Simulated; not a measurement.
## MgF2 (P4_2/mnm): V_F-Lu_Mg, q = −1

One charge state (−1) of a complex in MgF2 (P4_2/mnm), run in a cell of 72 host atoms with 1 site emptied and Lu put on another atom's site.

Main program and level: unnamed code; plane-wave PAW DFT, PBEsol; relaxation and single points of a defect supercell at fixed charge in a uniform background.

## (1) Set-up

The cell holds 71 atoms: 23 Mg, 47 F and 1 Lu. Cell: a = 9.279 Å, b = 9.279 Å, c = 9.191 Å, α = 90.0°, β = 90.0°, γ = 90.0°. It derives from MgF2 (space group P4_2/mnm). Nearest the centre at fractional (0.326, 0.674, 0.500): Lu25 at 1.00 Å, F28 at 2.24 Å, F32 at 2.24 Å, F27 at 2.24 Å, F34 at 2.24 Å, Mg61 at 2.75 Å, Mg67 at 2.75 Å, F29 at 2.99 Å. The cell carries charge −1.

Screening for the image-charge correction: ε∞ = (2.03, 2.03, 2.06), ε0 = (5.73, 5.73, 4.84), from a response run on this crystal (DFPT, PBEsol) at that run's own cell.

The cell's shortest repeat is 9.2 Å.

The run is spin-polarised, with the moment locked to 1 μB.

## (2) Relaxation, PBEsol

Each atom starts 0.05 Å or so off its site in a random direction: a symmetric start keeps its symmetry, and would miss off-centre moves and Jahn–Teller distortions. Forces are taken at one point at (¼, ¼, ¼). The cell holds 1 electron more than the neutral one, with a uniform background that keeps it neutral on the whole. The electron count is odd, so at least one spin is unpaired; this run locks the moment at 1 μB.

File qm1_M1.relax/input.yaml:

```yaml
crystal:
  lattice:
    - [9.27873723, 0.0, 0.0]
    - [0.0, 9.27873723, 0.0]
    - [0.0, 0.0, 9.19092355]
  atoms:
    - { symbol: Mg, position: [0.25, 0.25, 0.16666667] }
    - { symbol: Mg, position: [0.0, 0.0, 0.0] }
    - { symbol: F, position: [0.34826869, 0.34826869, 0.0] }
    - { symbol: F, position: [0.40173131, 0.09826869, 0.16666667] }
    - { symbol: F, position: [0.15173131, 0.15173131, 0.0] }
    - { symbol: F, position: [0.09826869, 0.40173131, 0.16666667] }
    - { symbol: Mg, position: [0.25, 0.25, 0.5] }
    - { symbol: Mg, position: [0.0, 0.0, 0.33333333] }
    - { symbol: F, position: [0.34826869, 0.34826869, 0.33333333] }
    - { symbol: F, position: [0.40173131, 0.09826869, 0.5] }
    - { symbol: F, position: [0.15173131, 0.15173131, 0.33333333] }
    - { symbol: F, position: [0.09826869, 0.40173131, 0.5] }
    - { symbol: Mg, position: [0.25, 0.25, 0.83333333] }
    - { symbol: Mg, position: [0.0, 0.0, 0.66666667] }
    - { symbol: F, position: [0.34826869, 0.34826869, 0.66666667] }
    - { symbol: F, position: [0.40173131, 0.09826869, 0.83333333] }
    - { symbol: F, position: [0.15173131, 0.15173131, 0.66666667] }
    - { symbol: F, position: [0.09826869, 0.40173131, 0.83333333] }
    - { symbol: Mg, position: [0.25, 0.75, 0.16666667] }
    - { symbol: Mg, position: [0.0, 0.5, 0.0] }
    - { symbol: F, position: [0.34826869, 0.84826869, 0.0] }
    - { symbol: F, position: [0.40173131, 0.59826869, 0.16666667] }
    - { symbol: F, position: [0.15173131, 0.65173131, 0.0] }
    - { symbol: F, position: [0.09826869, 0.90173131, 0.16666667] }
    - { symbol: Lu, position: [0.25, 0.75, 0.5] }
    - { symbol: Mg, position: [0.0, 0.5, 0.33333333] }
    - { symbol: F, position: [0.34826869, 0.84826869, 0.33333333] }
    - { symbol: F, position: [0.15173131, 0.65173131, 0.33333333] }
    - { symbol: F, position: [0.09826869, 0.90173131, 0.5] }
    - { symbol: Mg, position: [0.25, 0.75, 0.83333333] }
    - { symbol: Mg, position: [0.0, 0.5, 0.66666667] }
    - { symbol: F, position: [0.34826869, 0.84826869, 0.66666667] }
    - { symbol: F, position: [0.40173131, 0.59826869, 0.83333333] }
    - { symbol: F, position: [0.15173131, 0.65173131, 0.66666667] }
    - { symbol: F, position: [0.09826869, 0.90173131, 0.83333333] }
    - { symbol: Mg, position: [0.75, 0.25, 0.16666667] }
    - { symbol: Mg, position: [0.5, 0.0, 0.0] }
    - { symbol: F, position: [0.84826869, 0.34826869, 0.0] }
    - { symbol: F, position: [0.90173131, 0.09826869, 0.16666667] }
    - { symbol: F, position: [0.65173131, 0.15173131, 0.0] }
    - { symbol: F, position: [0.59826869, 0.40173131, 0.16666667] }
    - { symbol: Mg, position: [0.75, 0.25, 0.5] }
    - { symbol: Mg, position: [0.5, 0.0, 0.33333333] }
    - { symbol: F, position: [0.84826869, 0.34826869, 0.33333333] }
    - { symbol: F, position: [0.90173131, 0.09826869, 0.5] }
    - { symbol: F, position: [0.65173131, 0.15173131, 0.33333333] }
    - { symbol: F, position: [0.59826869, 0.40173131, 0.5] }
    - { symbol: Mg, position: [0.75, 0.25, 0.83333333] }
    - { symbol: Mg, position: [0.5, 0.0, 0.66666667] }
    - { symbol: F, position: [0.84826869, 0.34826869, 0.66666667] }
    - { symbol: F, position: [0.90173131, 0.09826869, 0.83333333] }
    - { symbol: F, position: [0.65173131, 0.15173131, 0.66666667] }
    - { symbol: F, position: [0.59826869, 0.40173131, 0.83333333] }
    - { symbol: Mg, position: [0.75, 0.75, 0.16666667] }
    - { symbol: Mg, position: [0.5, 0.5, 0.0] }
    - { symbol: F, position: [0.84826869, 0.84826869, 0.0] }
    - { symbol: F, position: [0.90173131, 0.59826869, 0.16666667] }
    - { symbol: F, position: [0.65173131, 0.65173131, 0.0] }
    - { symbol: F, position: [0.59826869, 0.90173131, 0.16666667] }
    - { symbol: Mg, position: [0.75, 0.75, 0.5] }
    - { symbol: Mg, position: [0.5, 0.5, 0.33333333] }
    - { symbol: F, position: [0.84826869, 0.84826869, 0.33333333] }
    - { symbol: F, position: [0.90173131, 0.59826869, 0.5] }
    - { symbol: F, position: [0.65173131, 0.65173131, 0.33333333] }
    - { symbol: F, position: [0.59826869, 0.90173131, 0.5] }
    - { symbol: Mg, position: [0.75, 0.75, 0.83333333] }
    - { symbol: Mg, position: [0.5, 0.5, 0.66666667] }
    - { symbol: F, position: [0.84826869, 0.84826869, 0.66666667] }
    - { symbol: F, position: [0.90173131, 0.59826869, 0.83333333] }
    - { symbol: F, position: [0.65173131, 0.65173131, 0.66666667] }
    - { symbol: F, position: [0.59826869, 0.90173131, 0.83333333] }
  host:
    repeats: [2, 2, 3]
    atoms:
      - { symbol: Mg, position: [0.5, 0.5, 0.5] }
      - { symbol: Mg, position: [0.0, 0.0, 0.0] }
      - { symbol: F, position: [0.69653738, 0.69653738, 0.0] }
      - { symbol: F, position: [0.80346262, 0.19653738, 0.5] }
      - { symbol: F, position: [0.30346262, 0.30346262, 0.0] }
      - { symbol: F, position: [0.19653738, 0.80346262, 0.5] }
total_charge: -1
basis:
  ecutwfc: 420
  xc_grid: 2
hamiltonian:
  xc: pbesol
  pseudopotentials: { kind: paw, paw: { folder: soft_1 }, xc_functional: pbe }
kpoints:
  mp_grid: { grid: [1, 1, 1], shift: [0.25, 0.25, 0.25] }
magnetization:
  spin_polarized: true
  initial_magnetization: 1
  spin_locking: { lock_magnetization: hard }
scf:
  occupations: { method: fixed }
  max_iter: 80
output:
  forces: true
  charged_corrections:
    epsilon: [2.03, 2.03, 2.06]
    static_epsilon: [5.73, 5.73, 4.84]
    defect_position: [0.325866, 0.674134, 0.5]
relax:
  f_tol: 0.02
  max_steps: 80
  random_displacement: { amplitude: 0.05, seed: 587 }
checkpoint:
  write: "../qm1_M1.relax.run"
  compress: false
  write_wavefunctions: true
  write_every: 100000
```

Run with:

```sh
dft run input.yaml --threads 4 --pin off --max-ram 15073MiB --backend cpu --events-out ev --progress --plain --runs-dir out
```

Numbers of over 12 decimals in the logs are rounded to 6 here.

Log:

```text
[... repeated set-up lines and file paths are left out, and long positions are rounded to six places ...]
Engine: dft, aarch64-unknown-linux-gnu
Pseudopotentials: kind: paw
Pseudopotential: Mg, paw, valence charge 10, recommended cutoff 420 eV (normal), soft_1/Mg.paw
Pseudopotential: F, paw, valence charge 7, recommended cutoff 420 eV (normal), soft_1/F.paw
Pseudopotential: Lu, paw, valence charge 25, recommended cutoff 420 eV (normal), soft_1/Lu.paw
Functional definition: PBEsol
  exchange = pbesol_x
  correlation = pbesol_c
Crystal: 71 atoms, lattice volume = 791.292 Å³
Basis set: ecut = 420 eV, 15483 PW (Γ), exchange–correlation on 128×128×128 points (8 copies of the dense FFT grid, shifted against one another)
Bands: 364, of which v1, the nominal top of the filled ones, is band 293 counted from 1 (292 counted from 0)
Symmetry: 1 space group operations
k-points: 1
Non-local potential: Mg, projectors of the file, l = 0: 3, l = 1: 2, l = 2: 1
Non-local potential: F, projectors of the file, l = 0: 2, l = 1: 2, l = 2: 1
Non-local potential: Lu, projectors of the file, l = 0: 3, l = 1: 2, l = 2: 2, l = 3: 3
PAW form: soft (Blöchl's): semilocal exchange-correlation on the pseudo side does not see the compensation charge
PAW frozen core: Mg, regenerated for the run's functional, and the local potential with it (the file was generated under x = pbe(κ = 0.804, μ = 0.219515), c = pbe(β = 0.066725))
PAW frozen core: F, regenerated for the run's functional, and the local potential with it (the file was generated under x = pbe(κ = 0.804, μ = 0.219515), c = pbe(β = 0.066725))
PAW frozen core: Lu, regenerated for the run's functional, and the local potential with it (the file was generated under x = pbe(κ = 0.804, μ = 0.219515), c = pbe(β = 0.066725))
PAW one-centre angular grid: Mg, 110 points (default); XC on 64 Gauss nodes
PAW one-centre angular grid: F, 110 points (default); XC on 64 Gauss nodes
PAW one-centre angular grid: Lu, 590 points (default); XC on 64 Gauss nodes
Initial density: superposition of atomic densities (chi_scale 0.1, normalization cell, long waves kept (reshape's long-wave potential 0.83 eV rms))
Starting moments: Σ|m| = 1 μB on 71 of 71 sites
Initial wavefunctions: pseudopotential atomic-orbital guess
Functional: x = pbesol(κ = 0.804, μ = 0.123457), c = pbesol(β = 0.046)
SCF iter   1: F=—  HF=-96386.088101 eV  |F-HF|=—  |Δ(HF+E_count)|=         —  Δρ=9.61e-2 (↑9.22e-2 ↓9.61e-2)  dr2=5.72e2  dr2_m=1.53e-1  M=1.000 μB ∫|m|=1.054 μB  β_m=0.30  ethr=3.10e-3  ⟨swp⟩=3.0  Hψ=2278  notcnv=0  defer=138
preconditioner: auto → Resta (q_TF=auto, 2.594 Å⁻¹)  ε∞=3.1  [insulator: Δε(μ)=0.073 eV  Ē_g=17.988 eV  n_scr=250 (ndim 8)  ℏωp=26.2 eV  f_vac=0.005  ε∞_Penn≈3.1]
spin=Collinear: Resta preconditioning applied to the charge; magnetization (m = ρ↑ − ρ↓) channel mixes plain (no charge-response kernel on spin).
SCF iter   2: F=—  HF=-96325.317274 eV  |F-HF|=—  |Δ(HF+E_count)|=    6.08e1  Δρ=3.61e-2 (↑3.42e-2 ↓3.61e-2)  dr2=3.26e1  dr2_m=1.99e-2  M=1.000 μB ∫|m|=1.003 μB  β_m=0.31  ethr=3.10e-3  ⟨swp⟩=4.0  Hψ=1413  notcnv=0  defer=136
SCF iter   3: F=—  HF=-96317.534983 eV  |F-HF|=—  |Δ(HF+E_count)|=    7.78e0  Δρ=2.40e-2 (↑2.26e-2 ↓2.40e-2)  dr2=1.59e1  dr2_m=1.13e-2  M=1.000 μB ∫|m|=1.005 μB  β_m=0.45  ethr=3.10e-3  ⟨swp⟩=4.0  Hψ=1326  notcnv=0  defer=138
SCF iter   4: F=—  HF=-96314.428488 eV  |F-HF|=—  |Δ(HF+E_count)|=    3.11e0  Δρ=9.21e-3 (↑8.96e-3 ↓9.21e-3)  dr2=2.86e0  dr2_m=2.77e-3  M=1.000 μB ∫|m|=1.012 μB  β_m=0.48  ethr=2.71e-3  ⟨swp⟩=3.0  Hψ=1334  notcnv=0  defer=138
SCF iter   5: F=—  HF=-96313.810895 eV  |F-HF|=—  |Δ(HF+E_count)|=   6.18e-1  Δρ=3.15e-3 (↑3.13e-3 ↓3.15e-3)  dr2=3.51e-1  dr2_m=7.01e-4  M=1.000 μB ∫|m|=1.021 μB  β_m=0.54  ethr=4.89e-4  ⟨swp⟩=4.0  Hψ=1357  notcnv=0  defer=139
SCF iter   6: F=—  HF=-96313.760566 eV  |F-HF|=—  |Δ(HF+E_count)|=   5.03e-2  Δρ=1.71e-3 (↑1.68e-3 ↓1.71e-3)  dr2=6.94e-2  dr2_m=1.44e-4  M=1.000 μB ∫|m|=1.025 μB  β_m=0.67  ethr=6.00e-5  ⟨swp⟩=3.0  Hψ=1372  notcnv=0  defer=139
SCF iter   7: F=—  HF=-96313.755571 eV  |F-HF|=—  |Δ(HF+E_count)|=   5.00e-3  Δρ=3.54e-4 (↑3.54e-4 ↓3.52e-4)  dr2=3.86e-3  dr2_m=4.77e-6  M=1.000 μB ∫|m|=1.025 μB  β_m=0.74  ethr=1.19e-5  ⟨swp⟩=3.0  Hψ=1327  notcnv=0  defer=139
SCF iter   8: F=—  HF=-96313.760195 eV  |F-HF|=—  |Δ(HF+E_count)|=   4.62e-3  Δρ=1.61e-4 (↑1.60e-4 ↓1.61e-4)  dr2=7.37e-4  dr2_m=4.65e-7  M=1.000 μB ∫|m|=1.025 μB  β_m=0.87  ethr=6.61e-7  ⟨swp⟩=4.0  Hψ=1143  notcnv=0  defer=139
SCF iter   9: F=—  HF=-96313.760899 eV  |F-HF|=—  |Δ(HF+E_count)|=   7.04e-4  Δρ=1.62e-4 (↑1.62e-4 ↓1.62e-4)  dr2=4.74e-4  dr2_m=4.55e-8  M=1.000 μB ∫|m|=1.025 μB  β_m=0.74  ethr=1.26e-7  ⟨swp⟩=3.0  Hψ=1438  notcnv=0  defer=139
SCF iter  10: F=—  HF=-96313.760793 eV  |F-HF|=—  |Δ(HF+E_count)|=   1.06e-4  Δρ=2.34e-5 (↑2.34e-5 ↓2.30e-5)  dr2=1.37e-5  dr2_m=1.50e-8  M=1.000 μB ∫|m|=1.025 μB  β_m=0.76  ethr=8.10e-8  ⟨swp⟩=2.0  Hψ=1085  notcnv=0  defer=139
SCF iter  11: F=-96313.760804 eV  HF=-96313.760804 eV  |F-HF|=5.17e-8  |Δ(HF+E_count)|=   1.04e-5  Δρ=7.71e-6 (↑7.68e-6 ↓7.71e-6)  dr2=1.56e-6  dr2_m=3.10e-9  M=1.000 μB ∫|m|=1.025 μB  ethr=1.71e-9  ⟨swp⟩=4.0  Hψ=2256  notcnv=0
SCF 1 converged in 11 iterations: F = -96313.760804 eV  dr2 = 1.56e-6
  greatest PAW one-centre occupation: 1.000 electrons in one spin orbital (limit 2), on the Mg atom at site 35 (counted from 0), in its partial waves of l = 0
relax step   1: F+E_penalty+E_count = -96313.76080363 eV  Δ(F+E_penalty+E_count) = +0.000e0 eV  max|allowed force component| = 4.352e0 eV/Å  Δτ_max = 0.0000 Å  (11 SCF iters, dr2 threshold 1.00e-5 eV, accepted)
[... the SCF cycles and remarks between the steps are left out from here to the last step ...]
relax step   2: F+E_penalty+E_count = -96315.38590919 eV  Δ(F+E_penalty+E_count) = -1.625e0 eV  max|allowed force component| = 1.845e0 eV/Å  Δτ_max = 0.1455 Å  (7 SCF iters, dr2 threshold 1.00e-4 eV, accepted)
relax step   3: F+E_penalty+E_count = -96316.11305739 eV  Δ(F+E_penalty+E_count) = -7.271e-1 eV  max|allowed force component| = 2.489e-1 eV/Å  Δτ_max = 0.1761 Å  (9 SCF iters, dr2 threshold 1.00e-4 eV, accepted)
relax step   4: F+E_penalty+E_count = -96316.06109710 eV  Δ(F+E_penalty+E_count) = +5.196e-2 eV  max|allowed force component| = 4.628e-1 eV/Å  Δτ_max = 0.2000 Å  (9 SCF iters, dr2 threshold 3.87e-6 eV, rejected (line search))
relax step   5: F+E_penalty+E_count = -96316.19926339 eV  Δ(F+E_penalty+E_count) = -8.621e-2 eV  max|allowed force component| = 1.553e-1 eV/Å  Δτ_max = 0.0721 Å  (11 SCF iters, accepted)
relax step   6: F+E_penalty+E_count = -96316.18805833 eV  Δ(F+E_penalty+E_count) = +1.121e-2 eV  max|allowed force component| = 3.533e-1 eV/Å  Δτ_max = 0.0735 Å  (10 SCF iters, dr2 threshold 1.51e-6 eV, rejected (line search))
SCF iter   1: F=—  HF=-96316.325834 eV  |F-HF|=—  |Δ(HF+E_count)|=         —  Δρ=4.02e-3 (↑4.02e-3 ↓3.41e-3)  dr2=6.00e-1  dr2_m=1.24e-2  M=1.000 μB ∫|m|=1.047 μB  β_m=0.30  ethr=7.81e-4  ⟨swp⟩=5.0  Hψ=1369  notcnv=0  defer=139
SCF iter   2: F=—  HF=-96316.233563 eV  |F-HF|=—  |Δ(HF+E_count)|=   9.23e-2  Δρ=1.78e-3 (↑1.78e-3 ↓1.74e-3)  dr2=1.06e-1  dr2_m=1.13e-3  M=1.000 μB ∫|m|=1.049 μB  β_m=0.40  ethr=1.03e-4  ⟨swp⟩=2.5  Hψ=1189  notcnv=0  defer=139
SCF iter   3: F=—  HF=-96316.206998 eV  |F-HF|=—  |Δ(HF+E_count)|=   2.66e-2  Δρ=5.01e-4 (↑5.01e-4 ↓4.48e-4)  dr2=5.18e-3  dr2_m=1.23e-4  M=1.000 μB ∫|m|=1.050 μB  β_m=0.45  ethr=1.81e-5  ⟨swp⟩=3.0  Hψ=1148  notcnv=0  defer=139
SCF iter   4: F=—  HF=-96316.207958 eV  |F-HF|=—  |Δ(HF+E_count)|=   9.60e-4  Δρ=3.91e-4 (↑3.91e-4 ↓3.67e-4)  dr2=1.89e-3  dr2_m=3.57e-5  M=1.000 μB ∫|m|=1.051 μB  β_m=0.69  ethr=8.86e-7  ⟨swp⟩=3.0  Hψ=1542  notcnv=0  defer=139
SCF iter   5: F=—  HF=-96316.209738 eV  |F-HF|=—  |Δ(HF+E_count)|=   1.78e-3  Δρ=2.27e-4 (↑2.27e-4 ↓2.15e-4)  dr2=7.00e-4  dr2_m=1.14e-5  M=1.000 μB ∫|m|=1.050 μB  β_m=0.57  ethr=3.24e-7  ⟨swp⟩=3.0  Hψ=1629  notcnv=0  defer=139
SCF iter   6: F=—  HF=-96316.208866 eV  |F-HF|=—  |Δ(HF+E_count)|=   8.73e-4  Δρ=4.13e-5 (↑4.13e-5 ↓3.71e-5)  dr2=3.67e-5  dr2_m=1.09e-6  M=1.000 μB ∫|m|=1.050 μB  β_m=0.66  ethr=1.20e-7  ⟨swp⟩=3.0  Hψ=1247  notcnv=0  defer=139
SCF iter   7: F=—  HF=-96316.210716 eV  |F-HF|=—  |Δ(HF+E_count)|=   1.85e-3  Δρ=1.75e-5 (↑1.75e-5 ↓1.52e-5)  dr2=7.95e-6  dr2_m=1.15e-7  M=1.000 μB ∫|m|=1.051 μB  β_m=0.71  ethr=6.28e-9  ⟨swp⟩=3.0  Hψ=1340  notcnv=0  defer=130
SCF iter   8: F=—  HF=-96316.210716 eV  |F-HF|=—  |Δ(HF+E_count)|=   6.00e-8  Δρ=3.89e-6 (↑3.89e-6 ↓3.75e-6)  dr2=5.53e-7  dr2_m=8.00e-9  M=1.000 μB ∫|m|=1.051 μB  β_m=0.85  ethr=1.36e-9  ⟨swp⟩=2.0  Hψ=1137  notcnv=0  defer=130
SCF iter   9: F=—  HF=-96316.210716 eV  |F-HF|=—  |Δ(HF+E_count)|=   8.48e-8  Δρ=2.52e-6 (↑2.52e-6 ↓2.37e-6)  dr2=1.10e-7  dr2_m=2.70e-9  M=1.000 μB ∫|m|=1.051 μB  β_m=0.79  ethr=1.71e-11  ⟨swp⟩=4.0  Hψ=2310  notcnv=0
iter 10 did not close the SCF: its close was put off for a magnetic moment that had not settled (scf_convergence_deferred on its scf_iter line)
SCF iter  10: F=-96316.210716 eV  HF=-96316.210716 eV  |F-HF|=1.87e-8  |Δ(HF+E_count)|=   3.23e-9  Δρ=1.45e-6 (↑1.45e-6 ↓1.01e-6)  dr2=3.92e-8  dr2_m=1.97e-9  M=1.000 μB ∫|m|=1.051 μB  β_m=0.73  ethr=1.71e-11  ⟨swp⟩=4.0  Hψ=2060  notcnv=0
SCF iter  11: F=-96316.210716 eV  HF=-96316.210716 eV  |F-HF|=1.31e-10  |Δ(HF+E_count)|=  4.66e-10  Δρ=5.08e-7 (↑5.08e-7 ↓2.81e-7)  dr2=4.44e-9  dr2_m=3.34e-10  M=1.000 μB ∫|m|=1.051 μB  ethr=6.70e-12  ⟨swp⟩=1.0  Hψ=1803  notcnv=0
SCF 7 converged in 11 iterations: F = -96316.210716 eV  dr2 = 4.44e-9
relax step   7: F+E_penalty+E_count = -96316.21071590 eV  Δ(F+E_penalty+E_count) = -1.145e-2 eV  max|allowed force component| = 1.877e-2 eV/Å  Δτ_max = 0.0295 Å  (11 SCF iters, accepted)
NSCF: frozen V_eff on 1 k-points
the band table was solved once a step of the walk had ended and its energy, with any forces and stress, was formed, with the checks that follow a solve (2905 applications of the Hamiltonian). They found nothing against the state; [...]
SCF converged after 11 iterations
Stability checked in part: among states of this total moment the steps that led to this state did not find it unstable. No probe was made; neither looks for a lower state of another moment (fixed_total_moment; see scf.lower_state_search)
Magnetization: 1.0000 μB (293.0000 up, 292.0000 down)
Absolute magnetization: 1.0579 μB (∫|ρ↑−ρ↓|, with the PAW one-centre terms)
Spin contamination: 0.0054 ħ² per cell (⟨S²⟩ above its minimum at these occupations)
Per-site moments (μB) at R_I (Å): [(0.00158182, 0.805593), (0.00111146, 0.817471), (0.00108798, 0.820972), [... 68 left out ...]
Free energy (F): -96316.210716 eV
Harris-Foulkes:  -96316.210716 eV  (|F-HF|=1.31e-10)
Internal energy: -96316.210716 eV  (E = F + TS)
E sigma→0 (E₀):  -96316.210716 eV
Fermi energy:    9.847044 (↑ 9.847044, ↓ 8.059696) eV
--- Per-component energies (eV) ---
  E_band       = -9520.938654
  E_kinetic    = 11414.050049
  E_local      = -71570.918344  (includes V_loc(G=0)·N_el)
  E_nonlocal   = 9296.429236
  E_hartree    = 25578.174086
  E_xc         = -4420.797019
  E_vxc        = -5696.132235  (∫ρ·V_xc dr)
  E_paw        = -23287.633674  (= ΣΔE_a)
  E_vpaw       = -4120.743281  (= ΣTr[D̂ρ^β])
  E_aug_tail   = 0.029253  (compensation charges beyond the density's cutoff)
  E_ewald      = -43330.084826
  E_core_change = 4.540523  (= ΣΔE_core)
  E_smearing   = -0.000000  (= −TS)
  E_closure    = 0.000000  (closes the sum)
  E_deformation_potential = -13.157059  (in the stress; not in F)
  Σ components = -96316.210716   (vs F -96316.210716, Δ=0.00e0)
--- Forces (eV/Å), atoms counted from 1 ---
  atom   1  Mg     0.00355377     0.00232143     0.00032901
  atom   2  Mg     0.00329872    -0.00451580    -0.00050554
  [... 16 atoms left out ...]
  atom  19  Mg     0.01280136    -0.01178163     0.01554775
  [... 5 atoms left out ...]
  atom  25  Lu     0.01103872    -0.00301464    -0.00790442
  [... 1 atom left out ...]
  atom  27  F     -0.00649150     0.01146468     0.00054468
  atom  28  F     -0.00418665     0.01102857     0.01178925
  atom  29  F     -0.00834521     0.00865908     0.00067837
  [... 2 atoms left out ...]
  atom  32  F     -0.01175958     0.00019888    -0.01352152
  atom  33  F     -0.00915588    -0.00165480     0.01726184
  atom  34  F     -0.00930038     0.00391255    -0.00006852
  [... 26 atoms left out ...]
  atom  61  Mg    -0.01216033    -0.00173477     0.01877104
  [... 5 atoms left out ...]
  atom  67  Mg     0.00133297     0.00969586    -0.01782276
  [... 4 atoms left out ...]
  max |Σ_I F_I| component: 6.83e-5 eV/Å
--- Charged-cell corrections in eV (Makov–Payne, q = -1.000 e, ε = [5.730, 5.730, 4.840]) ---
  F (periodic)     = -96316.210716  (uncorrected; the corrections below are reported, never added to it)
  E_corr1          = +0.406973  (monopole, q²α_M/2ε̄L, of the cell on which ε is isotropic)
  F Makov-Payne    = -96315.803743  (F + E_corr1; no measured alignment; for a localised charge, not one spread in a band: unchecked)
  no potential alignment in this run, which stands beside a crystal: run the host's input off dft write-host-input, and read the two finished runs by dft place-levels (neither reads a slab, a wire or a sheet, whose cell leaves a vacuum)
--- Band table (eV) ---
  k-point 0 ↑: bands = ["-68.1356", "-68.1346", "-68.0971", "-68.0960", [... 356 left out ...] "17.9179", "17.9398", "17.9547", "18.0175"]
  k-point 0 ↓: bands = ["-68.1348", "-68.1337", "-68.0961", "-68.0949", [... 356 left out ...] "17.9446", "17.9786", "17.9866", "18.0619"]
--- Relaxed structure (7 steps of the walk, 5 accepted, 0 SCFs on fresh bases) ---
  F+E_penalty+E_count = -96316.21071590 eV   max|allowed force component| = 1.877e-2 eV/Å
  atoms:
    - { symbol: Mg, position: [0.250320, 0.247769, 0.165855] }
    - { symbol: Mg, position: [-0.001721, 0.002371, 0.000312] }
    [... 16 atoms left out ...]
    - { symbol: Mg, position: [0.249714, 0.750384, 0.160486] }
    [... 5 atoms left out ...]
    - { symbol: Lu, position: [0.277211, 0.723239, 0.500378] }
    [... 1 atom left out ...]
    - { symbol: F, position: [0.348841, 0.857264, 0.322058] }
    - { symbol: F, position: [0.136735, 0.658318, 0.319675] }
    - { symbol: F, position: [0.097535, 0.903061, 0.500280] }
    [... 2 atoms left out ...]
    - { symbol: F, position: [0.342123, 0.864075, 0.680852] }
    - { symbol: F, position: [0.399026, 0.599361, 0.844903] }
    - { symbol: F, position: [0.143179, 0.651874, 0.678683] }
    [... 26 atoms left out ...]
    - { symbol: Mg, position: [0.490249, 0.505918, 0.340558] }
    [... 5 atoms left out ...]
    - { symbol: Mg, position: [0.494766, 0.510475, 0.660018] }
    [... 4 atoms left out ...]
```

Run time: 4.1 min. Hardware: 4 threads of Arm Neoverse V2, shared host; peak memory 3.2 GiB.

(Continued in part 2 of 2.)

[Logs are printed without paths, hosts, clocks, repeated set-up lines and the standing remarks that a program may print on its own settings, such as how far it seeks lower states.]

[Hosts, paths, dates, database ids (printed as entryN), source tags and the programs' standing remarks are cut or masked in the printed files.]

[A defect's name tells the site on which it was built; relaxed atoms can leave that site.]

[For some hosts the program warned that the k-mesh of the response run may be too coarse for force constants and the static dielectric constant; such warnings are not shown here.]
